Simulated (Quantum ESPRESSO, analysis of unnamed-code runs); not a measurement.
# AlN (P6_3mc):C_N (−1), modes by finite differences (Quantum ESPRESSO)

Aim: the highest vibrational modes at C_N in AlN (P6_3mc), charge −1, from forces under small displacements. Model: a cell of 72 host atoms with 1 N taken out and 1 C put in.

Main program and level: Quantum ESPRESSO 7.5; Quantum ESPRESSO plane-wave DFT, PBE, PseudoDojo 0.4.1 SR PBE standard potentials; relaxation and finite-displacement force constants of a defect supercell.

**1. Set-up**

The cell holds 72 atoms: 36 Al, 35 N and 1 C. Its edges and angles: a = 9.385 Å, b = 9.385 Å, c = 10.031 Å, α = 90.0°, β = 90.0°, γ = 120.0°. It derives from AlN. Nearest the centre at fractional (0.556, 0.444, 0.440): C35 at 0.04 Å, Al58 at 1.90 Å, Al26 at 1.90 Å, Al34 at 1.92 Å, Al33 at 1.94 Å, N60 at 3.09 Å, N28 at 3.09 Å, N36 at 3.09 Å. The cell carries charge −1.

The host's cell was relaxed beforehand at this level; the supercell's shortest repeat is 9.4 Å, and it is sampled at the zone centre.

**2. Relaxation**

Harmonic modes want a structure without forces; the start is slightly displaced and has no symmetry.

File pw.in:

```
&CONTROL
  calculation = 'relax'
  prefix = 'pwscf'
  outdir = './tmp'
  pseudo_dir = './pseudo'
  tprnfor = .true.
  disk_io = 'low'
  nstep = 90
  forc_conv_thr = 0.00047
  etot_conv_thr = 0.0001
/
&SYSTEM
  ibrav = 0
  nat = 72
  ntyp = 3
  ecutwfc = 84
  nbnd = 152
  occupations = 'smearing'
  smearing = 'fd'
  degauss = 0.00073499
  tot_charge = -1
  nosym = .true.
/
&ELECTRONS
  conv_thr = 7d-08
  electron_maxstep = 100
  mixing_beta = 0.5
/
&IONS
  ion_dynamics = 'bfgs'
/
ATOMIC_SPECIES
Al    26.9815 Al.upf
N     14.0070 N.upf
C     12.0110 C.upf
CELL_PARAMETERS angstrom
   9.3846425199    0.0000000000    0.0000000000
  -4.6923214100    8.1273389100    0.0000000000
   0.0000000000    0.0000000000   10.0306231666
ATOMIC_POSITIONS crystal
Al     0.2224998753    0.1116624815    0.2492205840
Al     0.1092680518    0.2213830727    0.4981476067
N      0.2235551200    0.1135846415    0.4396334089
N      0.1105714020    0.2231262869    0.1909031608
[... 4 atom lines left out ...]
Al     0.2223002654    0.4440994394    0.2458669212
[... 1 atom line left out ...]
N      0.2193356455    0.4435626911    0.4389061671
[... 1 atom line left out ...]
Al     0.2229863670    0.4460766932    0.7487578073
[... 11 atom lines left out ...]
Al     0.5547254688    0.1109315551    0.2515103014
Al     0.4452444000    0.2216183109    0.4990793594
N      0.5565615855    0.1139229702    0.4397293874
N      0.4442844271    0.2228729697    0.1901888620
[... 3 atom lines left out ...]
N      0.4461211331    0.2222122578    0.6912418666
Al     0.5538121699    0.4450842839    0.2471059602
Al     0.4409102883    0.5549936073    0.4982847651
C      0.5578892582    0.4485874168    0.4391256887
N      0.4436367084    0.5559346548    0.1911067269
Al     0.5550835621    0.4440643737    0.7506810129
[... 2 atom lines left out ...]
N      0.4439701576    0.5573496249    0.6906577008
Al     0.5551528926    0.7766869614    0.2494531638
[... 1 atom line left out ...]
N      0.5529346086    0.7793402964    0.4377583161
[... 1 atom line left out ...]
Al     0.5543466547    0.7749413594    0.7514985381
[... 4 atom lines left out ...]
Al     0.7784228533    0.2240049501    0.4996504612
[... 1 atom line left out ...]
N      0.7774441977    0.2215296224    0.1899209556
[... 3 atom lines left out ...]
N      0.7751424430    0.2189720461    0.6914684892
Al     0.8889173456    0.4445762980    0.2485055133
Al     0.7780070140    0.5545602173    0.4994168350
N      0.8859952613    0.4421999767    0.4423666464
N      0.7772364087    0.5560938885    0.1903189337
Al     0.8877150308    0.4435069391    0.7505727738
[... 2 atom lines left out ...]
N      0.7756016926    0.5530049640    0.6917894112
Al     0.8903037693    0.7775180821    0.2504408796
Al     0.7797938273    0.8904229428    0.5010083911
N      0.8895586850    0.7805738450    0.4385052838
N      0.7796109231    0.8898005022    0.1916758926
[... 3 atom lines left out ...]
N      0.7746445607    0.8893674581    0.6904358402
K_POINTS gamma
```

Started as:

```
$ OMP_NUM_THREADS=1 mpirun -n 4 pw.x -in pw.in > pw.out
```

The program printed:

```text
[shortened: banners, details of potentials and solvers, and blank lines are left out]
     gamma-point specific algorithms are used
     one sub-group per band group will be used
     scalapack distributed-memory algorithm (size of sub-group:  2*  2 procs)
     bravais-lattice index     =            0
     lattice parameter (alat)  =      17.7344  a.u.
     unit-cell volume          =    5162.8632 (a.u.)^3
     number of atoms/cell      =           72
     number of atomic types    =            3
     number of electrons       =       288.00
     number of Kohn-Sham states=          152
     kinetic-energy cutoff     =      84.0000  Ry
     charge density cutoff     =     336.0000  Ry
     scf convergence threshold =      7.0E-08
     mixing beta               =       0.5000
     number of iterations used =            8  plain     mixing
     energy convergence thresh.=      1.0E-04
     force convergence thresh. =      4.7E-04
     Exchange-correlation= PBE
                           (   1   4   3   4   0   0   0)
     nstep                     =           90
     crystal axes: (cart. coord. in units of alat)
               a(1) = (   1.000000   0.000000   0.000000 )
               a(2) = (  -0.500000   0.866025   0.000000 )
               a(3) = (   0.000000   0.000000   1.068834 )
     PseudoPot. # 1 for Al read from file:
     Al.upf
     Pseudo is Norm-conserving + core correction, Zval =  3.0
     PseudoPot. # 2 for N  read from file:
     N.upf
     Pseudo is Norm-conserving + core correction, Zval =  5.0
     PseudoPot. # 3 for C  read from file:
     C.upf
     Pseudo is Norm-conserving + core correction, Zval =  4.0
     atomic species   valence    mass     pseudopotential
     Al                3.00    26.98150     Al( 1.00)
     N                 5.00    14.00700     N ( 1.00)
     C                 4.00    12.01100     C ( 1.00)
     No symmetry found
     site n.     atom                  positions (alat units)
         1        Al     tau(   1) = (   0.1666686   0.0967025   0.2663754  )
         2        Al     tau(   2) = (  -0.0014235   0.1917234   0.5324370  )
         3        N      tau(   3) = (   0.1667628   0.0983672   0.4698950  )
         4        N      tau(   4) = (  -0.0009917   0.1932330   0.2040438  )
[...]
number of k points=     1  Fermi-Dirac smearing, width (Ry)=  0.0007
                       cart. coord. in units 2pi/alat
        k(    1) = (   0.0000000   0.0000000   0.0000000), wk =   2.0000000
     Dense  grid:   268601 G-vectors     FFT dimensions: ( 108, 108, 120)
     starting charge     286.9116, renormalised to     288.0000
     Self-consistent Calculation
     iteration #  1     ecut=    84.00 Ry     beta= 0.50
     total energy              =    -904.91519949 Ry
     estimated scf accuracy    <      21.25854828 Ry
     iteration #  2     ecut=    84.00 Ry     beta= 0.50
     total energy              =    -911.07409419 Ry
     estimated scf accuracy    <       1.96554298 Ry
     iteration #  3     ecut=    84.00 Ry     beta= 0.50
     total energy              =    -911.11541769 Ry
     estimated scf accuracy    <       0.31816229 Ry
[...]
c_bands:  4 eigenvalues not converged
[...]
c_bands:  2 eigenvalues not converged
[...]
[... 69 further cycles ...]
[...]
estimated scf accuracy    <       0.00000010 Ry
     iteration #  4     ecut=    84.00 Ry     beta= 0.50
     total energy              =    -911.33051336 Ry
     estimated scf accuracy    <       0.00000001 Ry
     iteration #  5     ecut=    84.00 Ry     beta= 0.50
     total energy              =    -911.33051337 Ry
     estimated scf accuracy    <          1.8E-09 Ry
     iteration #  6     ecut=    84.00 Ry     beta= 0.50
     End of self-consistent calculation
          k = 0.0000 0.0000 0.0000 ( 33574 PWs)   bands (ev):
    -8.0994  -7.2492  -7.2061  -6.9535  -6.9259  -6.9254  -6.8691  -6.8684
    -6.7030  -6.3111  -6.3100  -6.3021  -6.3018  -6.2531  -6.2526  -6.2203
    -6.2198  -6.2103  -6.2096  -6.1583  -6.0255  -5.8797  -5.7138  -5.6909
    -5.6691  -5.6691  -5.6004  -5.6003  -5.5521  -5.5260  -5.5078  -5.5074
[...]
the Fermi energy is    10.2493 ev
!    total energy              =    -911.33051337 Ry
     estimated scf accuracy    <          1.3E-10 Ry
     smearing contrib. (-TS)   =       0.00000000 Ry
     internal energy E=F+TS    =    -911.33051337 Ry
     The total energy is F=E-TS. E is the sum of the following terms:
     one-electron contribution =     -38.97192823 Ry
     hartree contribution      =     204.40868778 Ry
     xc contribution           =    -304.43175934 Ry
     ewald contribution        =    -772.33551357 Ry
     convergence has been achieved in   6 iterations
     Forces acting on atoms (cartesian axes, Ry/au):
     atom    1 type  1   force =    -0.00019675   -0.00027714    0.00005324
     atom    2 type  1   force =     0.00023051    0.00019769    0.00002384
     atom    3 type  2   force =    -0.00004278   -0.00016383   -0.00000144
     atom    4 type  2   force =    -0.00000899    0.00020903   -0.00011591
[...]
Total force =     0.002173     Total SCF correction =     0.000022
     Energy error            =      1.0E-05 Ry
     Gradient error          =      5.2E-04 Ry/Bohr
     number of scf cycles    =  12
     number of bfgs steps    =  11
     energy             old  =    -911.3305029421 Ry
     energy             new  =    -911.3305133657 Ry
     CASE: energy            _new < energy            _old
     new trust radius        =       0.0016215994 bohr
     new conv_thr            =       0.0000000007 Ry
ATOMIC_POSITIONS (crystal)
Al               0.2233642916        0.1118366309        0.2497068841
Al               0.1120210129        0.2229734387        0.4983687012
N                0.2196264324        0.1082492129        0.4406129033
N                0.1106187669        0.2222249084        0.1911707117
[...]
Self-consistent Calculation
     iteration #  1     ecut=    84.00 Ry     beta= 0.50
     total energy              =    -911.33051971 Ry
     estimated scf accuracy    <       0.00000477 Ry
     iteration #  2     ecut=    84.00 Ry     beta= 0.50
     total energy              =    -911.33052035 Ry
     estimated scf accuracy    <       0.00000042 Ry
     iteration #  3     ecut=    84.00 Ry     beta= 0.50
     total energy              =    -911.33052043 Ry
     estimated scf accuracy    <       0.00000006 Ry
     iteration #  4     ecut=    84.00 Ry     beta= 0.50
     total energy              =    -911.33052044 Ry
     estimated scf accuracy    <          9.3E-09 Ry
     iteration #  5     ecut=    84.00 Ry     beta= 0.50
     total energy              =    -911.33052044 Ry
     estimated scf accuracy    <          1.2E-09 Ry
     iteration #  6     ecut=    84.00 Ry     beta= 0.50
     End of self-consistent calculation
          k = 0.0000 0.0000 0.0000 ( 33574 PWs)   bands (ev):
    -8.0994  -7.2493  -7.2061  -6.9530  -6.9261  -6.9256  -6.8692  -6.8687
    -6.7024  -6.3105  -6.3099  -6.3024  -6.3020  -6.2534  -6.2529  -6.2203
    -6.2198  -6.2107  -6.2100  -6.1580  -6.0254  -5.8795  -5.7142  -5.6907
    -5.6690  -5.6688  -5.6007  -5.6005  -5.5519  -5.5263  -5.5081  -5.5077
[...]
the Fermi energy is    10.2492 ev
!    total energy              =    -911.33052044 Ry
     estimated scf accuracy    <          1.1E-10 Ry
     smearing contrib. (-TS)   =       0.00000000 Ry
     internal energy E=F+TS    =    -911.33052044 Ry
     The total energy is F=E-TS. E is the sum of the following terms:
     one-electron contribution =     -38.97117921 Ry
     hartree contribution      =     204.40823323 Ry
     xc contribution           =    -304.43173929 Ry
     ewald contribution        =    -772.33583517 Ry
     convergence has been achieved in   6 iterations
     Forces acting on atoms (cartesian axes, Ry/au):
     atom    1 type  1   force =    -0.00015381   -0.00014440    0.00007999
     atom    2 type  1   force =     0.00014264    0.00017442   -0.00000737
     atom    3 type  2   force =    -0.00006368   -0.00020290   -0.00000879
     atom    4 type  2   force =     0.00000239    0.00014961   -0.00010767
[...]
Total force =     0.001726     Total SCF correction =     0.000016
     Energy error            =      7.1E-06 Ry
     Gradient error          =      3.5E-04 Ry/Bohr
     bfgs converged in  13 scf cycles and  12 bfgs steps
     (criteria: energy <  1.0E-04 Ry, force <  4.7E-04 Ry/Bohr)
     End of BFGS Geometry Optimization
     Final energy             =    -911.3305204424 Ry
Begin final coordinates
ATOMIC_POSITIONS (crystal)
Al               0.2233642916        0.1118366309        0.2497068841
Al               0.1120210129        0.2229734387        0.4983687012
N                0.2196264324        0.1082492129        0.4406129033
N                0.1106187669        0.2222249084        0.1911707117
[...]
End final coordinates
   JOB DONE.
```

Wall time 7.5 min (4 MPI ranks of Arm Neoverse V2, shared host); peak memory 1.4 GiB.

Step by step:

```csv
step,energy less that of the first step (eV)
0,0.0000
1,-0.5175
2,-0.6095
3,-0.6315
4,-0.6484
5,-0.6558
6,-0.6606
7,-0.6626
8,-0.6636
9,-0.6641
10,-0.6643
11,-0.6645
12,-0.6646
```

The atoms that moved most (Å):

```csv
atom,dx,dy,dz,length
Al37,-0.002,0.003,-0.087,0.087
C35,-0.008,-0.033,0.043,0.054
N64,0.033,0.037,0.017,0.052
N59,0.036,0.026,-0.018,0.048
N27,0.005,-0.046,0.009,0.048
N36,-0.005,0.003,-0.046,0.047
Al33,0.015,-0.004,0.044,0.046
N3,-0.012,-0.043,0.010,0.046
```

First to last step the energy falls by 0.665 eV; the largest move, 0.09 Å, is that of Al37.

**3. Displaced atoms**

Forces at +u and −u give one row of force constants by a central difference; the threshold is tighter, since small differences of forces are read.

5 atoms, the light atom and those nearest to it (Al26, Al33, Al34, C35 and Al58) are moved by ±0.015 Å along x, y and z, one at a time: 30 runs. The first:

File pw.in:

```
&CONTROL
  calculation = 'scf'
  prefix = 'pwscf'
  outdir = './tmp'
  pseudo_dir = './pseudo'
  tprnfor = .true.
  disk_io = 'low'
/
&SYSTEM
  ibrav = 0
  nat = 72
  ntyp = 3
  ecutwfc = 84
  nbnd = 152
  occupations = 'smearing'
  smearing = 'fd'
  degauss = 0.00073499
  tot_charge = -1
  nosym = .true.
/
&ELECTRONS
  conv_thr = 1d-09
  electron_maxstep = 100
  mixing_beta = 0.5
  startingpot = 'file'
  startingwfc = 'file'
/
ATOMIC_SPECIES
Al    26.9815 Al.upf
N     14.0070 N.upf
C     12.0110 C.upf
CELL_PARAMETERS angstrom
   9.3846425199    0.0000000000    0.0000000000
  -4.6923214100    8.1273389100    0.0000000000
   0.0000000000    0.0000000000   10.0306231666
ATOMIC_POSITIONS crystal
Al     0.2233642916    0.1118366309    0.2497068841
Al     0.1120210129    0.2229734387    0.4983687012
[... 23 atom lines left out ...]
Al     0.4455491966    0.2223064282    0.4998028327
[... 6 atom lines left out ...]
Al     0.5551653469    0.4445806148    0.2514588267
Al     0.4438652527    0.5556338477    0.4998332298
C      0.5550578461    0.4445838521    0.4433753654
[... 1 atom line left out ...]
Al     0.5550614519    0.4444278166    0.7420026183
[... 20 atom lines left out ...]
Al     0.7773168622    0.5556777391    0.4997917879
[... 13 atom lines left out ...]
N      0.7772087665    0.8886734481    0.6903530790
K_POINTS gamma
```

The program printed:

```text
[shortened: banners, details of potentials and solvers, and blank lines are left out]
[banner, memory and clock lines left out]
     gamma-point specific algorithms are used
     one sub-group per band group will be used
     bravais-lattice index     =            0
     lattice parameter (alat)  =      17.7344  a.u.
     unit-cell volume          =    5162.8632 (a.u.)^3
     number of atoms/cell      =           72
     number of atomic types    =            3
     number of electrons       =       288.00
     number of Kohn-Sham states=          152
     kinetic-energy cutoff     =      84.0000  Ry
     charge density cutoff     =     336.0000  Ry
     scf convergence threshold =      1.0E-09
     mixing beta               =       0.5000
     number of iterations used =            8  plain     mixing
     Exchange-correlation= PBE
                           (   1   4   3   4   0   0   0)
     crystal axes: (cart. coord. in units of alat)
[...]
The initial density is read from file :
     ./tmp/pwscf.save/charge-density
     Self-consistent Calculation
     iteration #  1     ecut=    84.00 Ry     beta= 0.50
     total energy              =    -911.33010764 Ry
     estimated scf accuracy    <       0.00078813 Ry
     iteration #  2     ecut=    84.00 Ry     beta= 0.50
[...]
total energy              =    -911.33036363 Ry
     estimated scf accuracy    <          5.8E-09 Ry
     iteration # 10     ecut=    84.00 Ry     beta= 0.50
[...]
k = 0.0000 0.0000 0.0000 ( 33574 PWs)   bands (ev):
    -8.0994  -7.2493  -7.2064  -6.9531  -6.9277  -6.9247  -6.8703  -6.8672
[...]
the Fermi energy is    10.2489 ev
!    total energy              =    -911.33036363 Ry
     estimated scf accuracy    <          4.6E-10 Ry
[...]
convergence has been achieved in  10 iterations
     Forces acting on atoms (cartesian axes, Ry/au):
     atom    1 type  1   force =    -0.00018529   -0.00012545    0.00120293
[...]
Total force =     0.012953     Total SCF correction =     0.000030
```

Run time: 49 s. Hardware: 4 MPI ranks; peak memory 1.4 GiB.

Force on C35 when it is itself moved (eV/Å):

```csv
move,Fx,Fy,Fz
−x,0.3888,-0.0099,-0.0061
+x,-0.3831,-0.0099,-0.0058
−y,0.0028,0.3900,-0.0060
+y,0.0029,-0.3813,-0.0060
−z,0.0027,-0.0027,0.3249
+z,0.0030,-0.0028,-0.3110
```

The 30 runs took 23 min together.

**4. The modes**

The force constants among the moved atoms are symmetrised, corrected on the diagonal by the sum over all atoms, weighted by the masses and diagonalised.

Frequencies (cm⁻¹): 314, 333, 333, 400, 401, 419, 433, 443, 443, 456, 456, 547, 762, 836, 836.

The highest, neighbours within 1.3 cm⁻¹ together:

```csv
mode (cm⁻¹),modes,mostly on,share
836,2,C35,0.80
762,1,C35,0.79
547,1,4 Al atoms,1.00
456,2,3 Al atoms,1.00
443,2,4 Al atoms,1.00
433,1,4 Al atoms,0.99
419,1,3 Al atoms,1.00
400,2,4 Al atoms,1.00
```

With one mass changed (modes that lie mostly on that atom and can be followed):

```csv
atom,new mass (u),mode (cm⁻¹),with the new mass (cm⁻¹),old over new
C35,13.003,836,810,1.032
C35,13.003,836,810,1.032
C35,13.003,762,738,1.031
```

**5. Results**

| Quantity | Value |
| --- | --- |
| atoms displaced | 5 |
| highest modes | 836 (2 modes), 762, 547, 456 (2 modes) cm⁻¹ |
| highest mode lies on | C35, share 0.80 |

In words: The highest mode lies at 836 cm⁻¹, with a share of 0.80 on C35. In the relaxed cell the nearest neighbours of C35 are Al34 at 1.89 Å, Al58 at 1.89 Å and Al26 at 1.89 Å. A mass of 13.00 u on C35 moves the 836 cm⁻¹ mode to 810 cm⁻¹, a ratio of 1.032 against 1.040 for the atom alone on a fixed wall. The host's spectrum isn't part of this session; modes inside it are discrete here only because the other atoms are held. The runs told in this session's steps took 31 min of wall time together, on 4 MPI ranks. Limits: harmonic modes at zero temperature, one cell at the zone centre, and PBE's own bond lengths, which move frequencies by a few per cent; hydrogen in a bridge or a short hydrogen bond is strongly anharmonic, and modes on the outer displaced atoms depend on the cut.

[Logs are printed without paths, hosts, clocks, repeated set-up lines and the standing remarks that a program may print on its own settings, such as how far it seeks lower states.]

[Hosts, paths, dates, database ids (printed as entryN), source tags and the programs' standing remarks are cut or masked in the printed files.]
